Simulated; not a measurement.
G0W0 rungs for SnPS3 (Pc).

It takes space group Pc (No. 7, monoclinic). Conventional cell: a = 6.513 Å, b = 7.488 Å, c = 11.310 Å, α = 90.00°, β = 124.00°, γ = 90.00°. Sn has 6 S at 2.88 to 3.17 Å nearest. Nearest to Sn lie 5 S at 2.80 to 3.05 Å. Nearest to P lie 3 S at 2.01 to 2.03 Å and 1 P at 2.20 Å. P has 3 S at 2.02 to 2.04 Å and 1 P at 2.20 Å nearest. Nearest to S lie 1 P at 2.02 Å and 2 Sn at 2.83 to 3.08 Å. S has 1 P at 2.02 Å and 2 Sn at 2.88 to 3.17 Å nearest. Farther neighbours and most contacts between anions are not listed.

```
Sn P S
1.0
     6.51300    0.00000    0.00000
     0.00000    7.48800    0.00000
    -6.32478    0.00000    9.37611
Sn P S
4 4 12
Direct
  0.80460 0.38560 0.52700
  0.80460 0.61440 0.02700
  0.24090 0.12450 0.02790
  0.24090 0.87550 0.52790
  0.87280 0.86080 0.68360
  0.87280 0.13920 0.18360
  0.12660 0.64470 0.81740
  0.12660 0.35530 0.31740
  0.10210 0.05170 0.69420
  0.10210 0.94830 0.19420
  0.90250 0.44800 0.80500
  0.90250 0.55200 0.30500
  0.70380 0.94620 0.77880
  0.70380 0.05380 0.27880
  0.36520 0.74370 0.01490
  0.36520 0.25630 0.51490
  0.64070 0.75110 0.48980
  0.64070 0.24890 0.98980
  0.28590 0.56330 0.71470
  0.28590 0.43670 0.21470
```

The cell and positions come from the Crystallography Open Database and are kept as given unless a step says otherwise.

Runs so far (start LDA, hard PAW files, 4×2×2 mesh). Times are wall times on 1 × NVIDIA GB200 with 16 threads of Arm Neoverse V2, shared host, good to a factor of about two.

```csv
bands summed,cutoff (eV),gap on the mesh (eV),time
832,80,2.455,40 s
1629,130,2.528,1.9 min
```

**Question.** What should the next rung give, with 3026 bands and screening to 200 eV, and where is the limit?

The error falls about as one over the bands when the cutoff rises with them. A line through the two highest rungs given predicts 2.564 eV; the run gave 2.583 eV, a miss of 0.019 eV, so the law fails here: the steps don't follow it yet. The two highest rungs put the limit near 2.647 eV, the pair below near 2.605 eV; neither can be trusted until a further rung is run.

The 4×2×2 mesh misses a band edge: on 4×4×2 the LDA gap is 1.70 eV, so these values are not the fundamental gap, which lies some 0.10 eV lower. Limits: not at the basis limit; no spin-orbit coupling; coarse k mesh.

[Paths, hosts, dates, memory and timing lines, banners, echoed tables and standing remarks are left out of the program output.]

[Logs are printed without paths, hosts, clocks, repeated set-up lines and the standing remarks that a program may print on its own settings, such as how far it seeks lower states.]

[Runs of the session that timed out or met a known fault of the program may be left out.]

[Cells called generated may have been cut or substituted from an entry of the Crystallography Open Database or the Materials Project.]

[Hosts, paths, dates, database ids (printed as entryN), source tags and the programs' standing remarks are cut or masked in the printed files.]
